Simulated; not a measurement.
# Bi2Te3 (Tellurobismuthite): the dielectric response by several routes

How strongly does Bi2Te3 (Tellurobismuthite) screen? Routes: perturbation theory, a sum over states and the RPA step of G0W0.

Calculated with an electronic-structure code; linear response on PBE, plane waves, PAW.

## 1. Starting point

Symmetry: R-3m, No. 166, trigonal system. The conventional cell has a = 4.386 Å, b = 4.386 Å, c = 30.497 Å, α = 90.00°, β = 90.00°, γ = 120.00°. Bi has 6 Te at 3.07 to 3.25 Å nearest. Nearest to Te lie 6 Bi at 3.25 Å. Nearest to Te lie 3 Bi at 3.07 Å. Farther neighbours and most contacts between anions are not listed.

Structure file:

```cif
data_structure
_symmetry_space_group_name_H-M 'R-3m:H'
_symmetry_Int_Tables_number 166
_cell_length_a 4.3860
_cell_length_b 4.3860
_cell_length_c 30.4970
_cell_angle_alpha 90.000
_cell_angle_beta 90.000
_cell_angle_gamma 120.000
_cell_volume 508.07
loop_
_atom_site_label
_atom_site_type_symbol
_atom_site_symmetry_multiplicity
_atom_site_Wyckoff_symbol
_atom_site_fract_x
_atom_site_fract_y
_atom_site_fract_z
_atom_site_occupancy
Bi1 Bi 6 c 0.66667 0.33333 0.73333 1
Te1 Te 3 a 0.00000 0.00000 0.00000 1
Te2 Te 6 c 0.33333 0.66667 0.87617 1
```

The cell and positions come from the Crystallography Open Database and are kept as given unless a step says otherwise. Spin-orbit coupling is left out unless a step names it. The default PAW set here is soft_2. Its files were made with PBE.

## 2. Response to a homogeneous field

ε∞ sets how strongly the crystal screens. Perturbation theory gives it with local fields and without a sum over empty bands.

This step: dielectric response by perturbation theory, PBE, plane waves, PAW.

Input file input.yaml:

```yaml
crystal:
  lattice:
    - [2.193, 1.2661291403, 10.1656666667]
    - [-2.193, 1.2661291403, 10.1656666667]
    - [0.0, -2.5322582807, 10.1656666667]
  atoms:
    - { symbol: Bi, position: [0.4, 0.4, 0.4] }
    - { symbol: Bi, position: [0.6, 0.6, 0.6] }
    - { symbol: Te, position: [0.0, 0.0, 0.0] }
    - { symbol: Te, position: [0.2095, 0.2095, 0.2095] }
    - { symbol: Te, position: [0.7905, 0.7905, 0.7905] }
kpoints:
  mp_grid: { grid: [6, 6, 6] }
hamiltonian:
  xc: pbe
scf:
  occupations: { method: fixed }
dielectric: {}
```

On the command line:

```sh
> dft run input.yaml --threads 3 --pin off --max-ram 92160MiB --backend cuda --events-out ev --progress --plain --runs-dir out --devices 1 --max-vram 13GiB  # rebuilt from the run's record
```

Numbers of over 12 decimals in the logs are rounded to 6 here.

Output:

```text
GPUs: using 1 of 1 available (devices: 1).
Engine: dft, x86_64-unknown-linux-gnu
Pseudopotentials: kind: paw
Pseudopotential: Bi, paw, valence charge 15, recommended cutoff 420 eV (normal), Bi.paw
Pseudopotential: Te, paw, valence charge 16, recommended cutoff 420 eV (normal), Te.paw
Functional definition: PBE
  parameter kappa = 0.804
  parameter beta = 0.066725
  exchange = pbe_x(kappa = kappa, mu = beta*pi^2/3)
  correlation = pbe_c(beta = beta)
device memory: the entry about to start is reckoned to put 5.1 GiB on a device that reports 55.2 GiB free (of which the cap on the GPU budget leaves the run 13.0 GiB)
GPU FFT provider: cuFFT
GPU libraries: cuBLAS 13.8.2, cuFFT 12.4.0, cuSOLVER 12.3.4
Crystal: 5 atoms, lattice volume = 169.357 Å³
Basis set: ecut = 420 eV, 3345 PW (Γ), exchange–correlation on 144×144×144 points (8 copies of the dense FFT grid, shifted against one another)
Bands: 47, of which v1, the nominal top of the filled ones, is band 39 counted from 1 (38 counted from 0)
Symmetry: 12 space group operations
k-points: 68 of 216 (irreducible under 2 space group operations, time reversal used)
Non-local potential: Bi, projectors of the file, l = 0: 2, l = 1: 2, l = 2: 2, l = 3: 2
Non-local potential: Te, projectors of the file, l = 0: 2, l = 1: 2, l = 2: 2, l = 3: 2
PAW form: soft (Blöchl's): semilocal exchange-correlation on the pseudo side does not see the compensation charge
PAW one-centre angular grid: Bi, 590 points (default); XC on 64 Gauss nodes
PAW one-centre angular grid: Te, 590 points (default); XC on 64 Gauss nodes
Initial density: superposition of atomic densities (neutral atoms: chi_scale 0, normalization atom), corrected by the library's trained network
Initial wavefunctions: pseudopotential atomic-orbital guess
GPU buffer pool allocated for 373248 grid points (all kernels)
GPU transforms: local potential and band sums: pruned to the plane-wave sphere, on 72×72×72
Functional: x = pbe(κ = 0.804, μ = 0.219515), c = pbe(β = 0.066725)
SCF iter   1: F=—  HF=-45734.110482 eV  |F-HF|=—  |Δ(HF+E_count)|=         —  Δρ=1.03e-3  dr2=2.51e-3  ethr=1.77e-3  ⟨swp⟩=5.1  Hψ=10558  notcnv=0  defer=380
preconditioner: auto → Resta (q_TF=auto, 2.398 Å⁻¹)  ε∞=4.2  [insulator: Δε(μ)=0.295 eV  Ē_g=8.428 eV  n_scr=42 (ndim 8)  ℏωp=15.1 eV  f_vac=0.015  ε∞_Penn≈4.2]
SCF iter   2: F=—  HF=-45734.107794 eV  |F-HF|=—  |Δ(HF+E_count)|=   2.69e-3  Δρ=5.37e-4  dr2=5.41e-4  ethr=3.22e-6  ⟨swp⟩=2.9  Hψ=6770  notcnv=0  defer=404
SCF iter   3: F=—  HF=-45734.108059 eV  |F-HF|=—  |Δ(HF+E_count)|=   2.64e-4  Δρ=2.35e-4  dr2=1.28e-4  ethr=6.94e-7  ⟨swp⟩=2.0  Hψ=4801  notcnv=0  defer=405
SCF iter   4: F=—  HF=-45734.108016 eV  |F-HF|=—  |Δ(HF+E_count)|=   4.25e-5  Δρ=8.86e-5  dr2=3.48e-5  ethr=1.64e-7  ⟨swp⟩=2.0  Hψ=3693  notcnv=0  defer=359
SCF iter   5: F=—  HF=-45734.108021 eV  |F-HF|=—  |Δ(HF+E_count)|=   4.88e-6  Δρ=4.61e-5  dr2=5.16e-6  ethr=4.47e-8  ⟨swp⟩=2.1  Hψ=3755  notcnv=0  defer=245
SCF iter   6: F=—  HF=-45734.108669 eV  |F-HF|=—  |Δ(HF+E_count)|=   6.48e-4  Δρ=1.01e-5  dr2=2.08e-7  ethr=6.62e-9  ⟨swp⟩=3.0  Hψ=5673  notcnv=0  defer=218
SCF iter   7: F=—  HF=-45734.108669 eV  |F-HF|=—  |Δ(HF+E_count)|=   3.07e-7  Δρ=2.64e-6  dr2=1.40e-8  ethr=2.67e-10  ⟨swp⟩=2.0  Hψ=4546  notcnv=0  defer=218
SCF iter   8: F=—  HF=-45734.108669 eV  |F-HF|=—  |Δ(HF+E_count)|=   5.60e-9  Δρ=1.15e-6  dr2=2.31e-9  ethr=1.79e-11  ⟨swp⟩=3.0  Hψ=5711  notcnv=0  defer=218
SCF iter   9: F=—  HF=-45734.108669 eV  |F-HF|=—  |Δ(HF+E_count)|=   1.62e-9  Δρ=3.16e-7  dr2=1.58e-10  ethr=2.96e-12  ⟨swp⟩=3.0  Hψ=5711  notcnv=0  defer=218
SCF iter  10: F=-45734.108669 eV  HF=-45734.108669 eV  |F-HF|=0.00e0  |Δ(HF+E_count)|=  2.18e-11  Δρ=5.15e-8  dr2=5.03e-12  ethr=1.00e-12  ⟨swp⟩=11.4  Hψ=13578  notcnv=0
SCF 1 converged in 10 iterations: F = -45734.108669 eV  dr2 = 5.03e-12
  greatest PAW one-centre occupation: 0.998 electrons in one spin orbital (limit 2), on the Te atom at site 4 (counted from 0), in its partial waves of l = 2
the response reads at least the filled bands of the reference SCF and the lowest empty band at each k-point, and that SCF's band table does not vouch for those bands. The notice of the band table in this run's record says why
device memory: the entry about to start is reckoned to put 1.3 GiB on a device that reports 57.4 GiB free (of which the cap on the GPU budget leaves the run 12.8 GiB)
NSCF: frozen V_eff on 1 k-points
device memory: the entry about to start is reckoned to put 1.3 GiB on a device that reports 56.1 GiB free (of which the cap on the GPU budget leaves the run 12.8 GiB)
NSCF: frozen V_eff on 1 k-points
device memory: the entry about to start is reckoned to put 1.3 GiB on a device that reports 55.8 GiB free (of which the cap on the GPU budget leaves the run 12.8 GiB)
NSCF: frozen V_eff on 1 k-points
device memory: the entry about to start is reckoned to put 1.3 GiB on a device that reports 55.1 GiB free (of which the cap on the GPU budget leaves the run 12.8 GiB)
NSCF: frozen V_eff on 1 k-points
device memory: the entry about to start is reckoned to put 1.3 GiB on a device that reports 53.1 GiB free (of which the cap on the GPU budget leaves the run 12.8 GiB)
NSCF: frozen V_eff on 1 k-points
device memory: the entry about to start is reckoned to put 0.1 GiB (of the 0.4 GiB reckoned in all, the device holds 0.3 GiB already) on a device that reports 53.1 GiB free (of which the cap on the GPU budget leaves the run 12.8 GiB)
device memory: the entry about to start is reckoned to put 5.2 GiB (of the 5.5 GiB reckoned in all, the device holds 0.3 GiB already) on a device that reports 53.1 GiB free (of which the cap on the GPU budget leaves the run 12.8 GiB)
DFPT response loops at Γ: preconditioner auto → Resta (q_TF=auto, 2.398 Å⁻¹)  ε∞=14.3 (no band partly filled); β = 1.00, the filter's whole step (`scf.mixing.beta` (0.50) is not read by the response loops at its default; to damp them type it under 1.00, their step now; it binds the ground state too); Broyden in place of MSR1
── the response to a field inside a basis, on 12×12×12 k-points: an SCF that follows is theirs, and a resumed run solves both again ──
device memory: the entry about to start is reckoned to put 1.7 GiB on a device that reports 51.6 GiB free (of which the cap on the GPU budget leaves the run 12.8 GiB)
GPU FFT provider: cuFFT
GPU libraries: cuBLAS 13.8.2, cuFFT 12.4.0, cuSOLVER 12.3.4
Bands: 40, of which v1, the nominal top of the filled ones, is band 39 counted from 1 (38 counted from 0)
k-points: 182
Initial density: handed on by an earlier stage of this run
Initial wavefunctions: pseudopotential atomic-orbital guess (no wavefunctions were taken with the density)
GPU buffer pool allocated for 373248 grid points (all kernels)
GPU transforms: band sums: pruned to the plane-wave sphere, on 72×72×72
Eigensolver: Dense (182 Hₖ)
SCF iter   1: F=—  HF=-45733.964867 eV  |F-HF|=—  |Δ(HF+E_count)|=         —  Δρ=2.53e-4  dr2=1.61e-4  ethr=1.00e-1
preconditioner: auto → Resta (q_TF=auto, 2.398 Å⁻¹)  ε∞=6.2  [insulator: Δε(μ)=0.295 eV  Ē_g=6.590 eV  n_scr=42 (ndim 8)  ℏωp=15.1 eV  f_vac=0.015  ε∞_Penn≈6.2]
SCF iter   2: F=—  HF=-45733.964855 eV  |F-HF|=—  |Δ(HF+E_count)|=   1.19e-5  Δρ=1.36e-4  dr2=3.77e-5  ethr=2.06e-7
SCF iter   3: F=—  HF=-45733.964855 eV  |F-HF|=—  |Δ(HF+E_count)|=   2.71e-7  Δρ=4.15e-5  dr2=9.24e-6  ethr=4.84e-8
SCF iter   4: F=—  HF=-45733.964855 eV  |F-HF|=—  |Δ(HF+E_count)|=   3.48e-7  Δρ=1.37e-5  dr2=5.53e-7  ethr=1.18e-8
SCF iter   5: F=-45733.964855 eV  HF=-45733.964855 eV  |F-HF|=1.93e-8  |Δ(HF+E_count)|=   2.14e-7  Δρ=4.08e-6  dr2=4.53e-8  ethr=7.09e-10
SCF 1 converged in 5 iterations: F = -45733.964855 eV  dr2 = 4.53e-8
  greatest PAW one-centre occupation: 0.998 electrons in one spin orbital (limit 2), on the Te atom at site 3 (counted from 0), in its partial waves of l = 2
device memory: the entry about to start is reckoned to put 0.1 GiB (of the 0.8 GiB reckoned in all, the device holds 0.7 GiB already) on a device that reports 52.8 GiB free (of which the cap on the GPU budget leaves the run 12.2 GiB)
device memory: the entry about to start is reckoned to put 10.5 GiB on a device that reports 53.0 GiB free (of which the cap on the GPU budget leaves the run 12.1 GiB)
DFPT response loops at Γ: preconditioner auto → Resta (q_TF=auto, 2.398 Å⁻¹)  ε∞=14.4 (no band partly filled); β = 1.00, the filter's whole step (`scf.mixing.beta` (0.50) is not read by the response loops at its default; to damp them type it under 1.00, their step now; it binds the ground state too); Broyden in place of MSR1
SCF converged after 10 iterations
Free energy (F): -45734.108669 eV
Harris-Foulkes:  -45734.108669 eV  (|F-HF|=0.00e0)
Internal energy: -45734.108669 eV  (E = F + TS)
E sigma→0 (E₀):  -45734.108669 eV
Fermi energy:    9.317626 eV
--- Per-component energies (eV) ---
  E_band       = -991.203434
  E_kinetic    = 1144.356789
  E_local      = -6864.286578  (includes V_loc(G=0)·N_el)
  E_nonlocal   = 191.558718
  E_hartree    = 3425.224259
  E_xc         = -676.520981
  E_vxc        = -601.947952  (∫ρ·V_xc dr)
  E_paw        = -35312.415744  (= ΣΔE_a)
  E_vpaw       = -1711.331443  (= ΣTr[D̂ρ^β])
  E_aug_tail   = -0.001460  (compensation charges beyond the density's cutoff)
  E_ewald      = -7642.023672
  E_smearing   = -0.000000  (= −TS)
  E_closure    = 0.000000  (closes the sum)
  Σ components = -45734.108669   (vs F -45734.108669, Δ=0.00e0)
--- Band table (eV; the first three rows and the last of 68) ---
  k-point 0: bands = [... 35 lower, 7.6100, 8.4485, 8.4485, 9.3176, 9.6096, 9.9687, 9.9687, 11.2879, ... 4 higher]
  k-point 1: bands = [... 35 lower, 7.8743, 8.2304, 8.3334, 8.7676, 10.4825, 10.6847, 10.8197, 11.3400, ... 4 higher]
  k-point 2: bands = [... 35 lower, 6.7631, 7.9078, 8.3819, 8.7047, 10.1797, 10.5792, 11.1348, 12.0572, ... 4 higher]
  k-point 67: bands = [... 35 lower, 7.9047, 8.1573, 8.1573, 8.8751, 10.1606, 10.4508, 10.4508, 10.9608, ... 4 higher]
--- Dielectric response (ions clamped): 3 representative field directions + reference, inside a basis on a mesh of 1728 k-points (Σ response iterations 18) ---
  ε∞ (high-frequency dielectric tensor):
       41.743282     0.000000    -0.000000
        0.000000    41.743282     0.000000
       -0.000000     0.000000    33.581769
  Born effective charges Z* (e; rows j = field, columns β = displacement):
    site 0:
         7.86066    0.00000   -0.00000
         0.00000    7.86066    0.00000
        -0.00000    0.00000    4.43057
    site 1:
         7.86066    0.00000   -0.00000
         0.00000    7.86066    0.00000
        -0.00000    0.00000    4.43057
    site 2:
        -6.64371   -0.00000    0.00000
        -0.00000   -6.64371   -0.00000
         0.00000   -0.00000   -6.09529
    site 3:
        -4.53880   -0.00000    0.00000
        -0.00000   -4.53880   -0.00000
         0.00000   -0.00000   -1.38293
    site 4:
        -4.53880   -0.00000    0.00000
        -0.00000   -4.53880   -0.00000
         0.00000   -0.00000   -1.38293
  Z* charge neutrality: 2.120e-2 e pre-enforcement
  solved inside a basis spanned on kpoints, on 12×12×12 k-points transformed towards the longest dipole: ε∞ is read to err by 2.5e-1, Z* by 6.8e-2 e (field_mesh: kpoints solves on kpoints); Z* is corrected for what the basis lacks
```

It took 2.2 min on 1 × NVIDIA H100 80GB HBM3 (shared by 6 runs) with 3 threads of AMD EPYC 7R13 (Zen 3), shared host; peak memory 6.4 GiB; 4.8 min of CPU time.

In the SCF lines HF is the Harris–Foulkes energy and dr2 the Hartree energy of the density residual, in eV; the loop may stop once dr2 is under the threshold and the program's other checks hold. Hψ counts applications of the Hamiltonian.

Numbers from this step:

- stated error of ε∞: 0.25

One over ε∞ averages 0.03, well under the quarter of exact exchange in PBE0, which by this rule of thumb may open the gap too far.

High-frequency dielectric tensor:

```
41.74  0.00  0.00
 0.00 41.74  0.00
 0.00  0.00 33.58
```

Born effective charge (e), principal values of the symmetric part by kind of site:

| atom | atoms with these values | low | middle | high | mean |
| --- | --- | --- | --- | --- | --- |
| Bi1 | 2 | 4.43 | 7.86 | 7.86 | 6.72 |
| Te3 | 1 | -6.64 | -6.64 | -6.10 | -6.46 |
| Te4 | 2 | -4.54 | -4.54 | -1.38 | -3.49 |

In full for Te3:

```
-6.64  0.00  0.00
 0.00 -6.64  0.00
 0.00  0.00 -6.10
```

## 3. Independent-particle spectrum

The independent-particle spectrum shows where the oscillator strength lies, before excitons and local fields.

This step: independent-particle optics on PBE, plane waves, PAW.

input.yaml, as its differences from that of step 2:

```diff
@@ -17,2 +17,4 @@
   occupations: { method: fixed }
-dielectric: {}
+  n_extra_bands: 116
+output:
+  optics: { e_range: [0, 25], de: 0.1, sigma: 0.2 }
```

Output:

```text
basis.fft_grid_basis auto: the FFT boxes are laid along the combinations [[1, 0, -1], [0, 1, -1], [0, 0, 1]] of the cell's own vectors, 4.386, 4.386 and 10.476 Å long. The dense box has 30×30×72 points. Along the cell's own vectors, as sized, it would have 72×72×72, 5.76 times as many. Of the 12 symmetry operations that the crystal satisfies within crystal.symmetry.tolerance (time reversal apart; of a slab, those tha [...]
[...]
GPUs: using 1 of 1 available (devices: 1).
[...]
GPU FFT provider: cuFFT
GPU libraries: cuBLAS 13.8.2, cuFFT 12.4.0, cuSOLVER 12.3.4
Crystal: 5 atoms, lattice volume = 169.357 Å³
Basis set: ecut = 420 eV, 3345 PW (Γ), FFT grids on a1−a3, a2−a3, a3
Bands: 155, of which v1, the nominal top of the filled ones, is band 39 counted from 1 (38 counted from 0)
Symmetry: 12 space group operations
[...]
k-points: 32 of 216
[...]
GPU buffer pool allocated for 64800 grid points (all kernels)
[...]
SCF iter   1: F=—  HF=-45734.109097 eV  |F-HF|=—  |Δ(HF+E_count)|=         —  Δρ=1.02e-3  dr2=2.72e-3  ethr=1.77e-3  ⟨swp⟩=4.0  Hψ=16635  notcnv=0  defer=3520
[...]
SCF iter  10: F=-45734.108693 eV  HF=-45734.108693 eV  |F-HF|=7.28e-12  |Δ(HF+E_count)|=  1.67e-10  Δρ=6.79e-8  dr2=8.34e-12  ethr=1.00e-12  ⟨swp⟩=18.3  Hψ=56071  notcnv=0
SCF 1 converged in 10 iterations: F = -45734.108693 eV  dr2 = 8.34e-12
[...]
Optics k sum: 0 of 32 k-points
Optics k sum: 2 of 32 k-points
[...]
Optics k sum: 32 of 32 k-points
[...]
SCF converged after 10 iterations
Free energy (F): -45734.108693 eV
[...]
Internal energy: -45734.108693 eV  (E = F + TS)
E sigma→0 (E₀):  -45734.108693 eV
Fermi energy:    9.317631 eV
[...]
--- Band table (eV; the first three rows and the last of 32) ---
  k-point 0: bands = [... 35 lower, 7.6100, 8.4485, 8.4485, 9.3176, 9.6096, 9.9687, 9.9687, 11.2879, ... 112 higher]
  k-point 1: bands = [... 35 lower, 7.8743, 8.2304, 8.3334, 8.7676, 10.4825, 10.6847, 10.8197, 11.3400, ... 112 higher]
  k-point 2: bands = [... 35 lower, 6.7631, 7.9078, 8.3819, 8.7047, 10.1798, 10.5792, 11.1348, 12.0572, ... 112 higher]
  k-point 31: bands = [... 35 lower, 7.9047, 8.1573, 8.1573, 8.8751, 10.1606, 10.4508, 10.4508, 10.9608, ... 112 higher]
```

Elapsed: 5.5 min, on 1 × NVIDIA H100 80GB HBM3 (shared by 6 runs) with 3 threads; peak memory 2.5 GiB; 13 min of CPU time.

This step gave:

| Quantity | Value |
| --- | --- |
| ε∞ without local fields (xx, yy, zz) | 43.49, 43.49, 41.32 |
| electrons in the f-sum (xx, yy, zz) | 75.19, 75.19, 75.52 |
| bands in the explicit sum (the static value is completed to all bands) | 155 |

The sum gives ε∞ = 43.49 and 41.32 without local fields.

(Continued in part 2 of 2.)

[Paths, hosts, dates, memory and timing lines, banners, echoed tables and standing remarks are left out of the program output.]

[Logs are printed without paths, hosts, clocks, repeated set-up lines and the standing remarks that a program may print on its own settings, such as how far it seeks lower states.]

[Runs of the session that timed out or met a known fault of the program may be left out.]

[Cells called generated may have been cut or substituted from an entry of the Crystallography Open Database or the Materials Project.]

[Hosts, paths, dates, database ids (printed as entryN), source tags and the programs' standing remarks are cut or masked in the printed files.]
